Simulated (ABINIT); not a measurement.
Two runs on NbAgO3 (Pm-3m).

The structure is cubic, space group Pm-3m (No. 221). The conventional cell has a = 4.024 Å, b = 4.024 Å, c = 4.024 Å, α = 90.00°, β = 90.00°, γ = 90.00°. Nearest to Nb lie 6 O at 2.01 Å. Ag has 12 O at 2.85 Å nearest. Nearest to O lie 2 Nb at 2.01 Å. Farther neighbours and most contacts between anions are not listed.

```
Nb Ag O
1.0
     4.02399    0.00000    0.00000
     0.00000    4.02399    0.00000
     0.00000    0.00000    4.02399
Nb Ag O
1 1 3
Direct
  0.00000 0.00000 0.00000
  0.50000 0.50000 0.50000
  0.50000 0.00000 0.00000
  0.00000 0.50000 0.00000
  0.00000 0.00000 0.50000
```

The cell and positions are those that the Materials Project relaxed with its own functionals (PBE, PBE+U or r2SCAN), kept fixed.

The first (ABINIT, G0W0 on LDA, norm-conserving files, 2×2×2 mesh, 68 bands, screening to 114.3 eV, Godby-Needs plasmon pole) moved the gap on the mesh from 1.31 eV to 2.42 eV.

What gap does the second give (ABINIT, G0W0 on LDA, norm-conserving files, 2×2×2 mesh, 130 bands, screening to 176.9 eV, Godby-Needs plasmon pole)?

2.17 eV, that is −0.25 eV from the first. More bands and a higher cutoff deepen the correlation part, unequally for the two edges.

In the G0W0 run levels were corrected at 3 k points alone, so a gap called «on the mesh» is the least over those, and an edge elsewhere would be missed.

The 2×2×2 mesh is coarse for this cell, which bears on the long-range parts of exchange and screening.

Measured cost of this study's runs, whether or not they are used above (ABINIT, LDA, NbAgO3, 5 atoms, cutoff 39 Ha), all on 1 thread of Arm Neoverse V2, shared host:

| run | k-mesh | bands | screening cutoff | frequencies | wall time |
| --- | --- | --- | --- | --- | --- |
| SCF | 6×6×6 | – | – | – | 2.1 min |
| states at fixed density | 2×2×2 | 142 | – | – | 84 s |
| screening | 2×2×2 | 68 | 4.2 Ha | plasmon pole | 21 s |
| G0W0 self-energy | 2×2×2 | 68 | 4.2 Ha | plasmon pole | 13 s |
| screening | 2×2×2 | 130 | 6.5 Ha | plasmon pole | 60 s |
| G0W0 self-energy | 2×2×2 | 130 | 6.5 Ha | plasmon pole | 60 s |

Each time is that of one step. Some steps read the files of earlier runs, which need not all be listed here.

[Paths, hosts, dates, memory and timing lines, banners, echoed tables and standing remarks are left out of the program output.]

[Logs are printed without paths, hosts, clocks, repeated set-up lines and the standing remarks that a program may print on its own settings, such as how far it seeks lower states.]

[Runs of the session that timed out or met a known fault of the program may be left out.]

[Hosts, paths, dates, database ids (printed as entryN), source tags and the programs' standing remarks are cut or masked in the printed files.]

[G0W0 gaps are taken among the corrected bands and points alone; a level outside them can change the order at an edge.]

[Where the unnamed code stands beside ABINIT at settings called matched, ABINIT's density can come from a denser mesh and the files from another edition; pairs whose starting gaps differed by over 0.03 eV were left out, so agreement reads better than it is.]
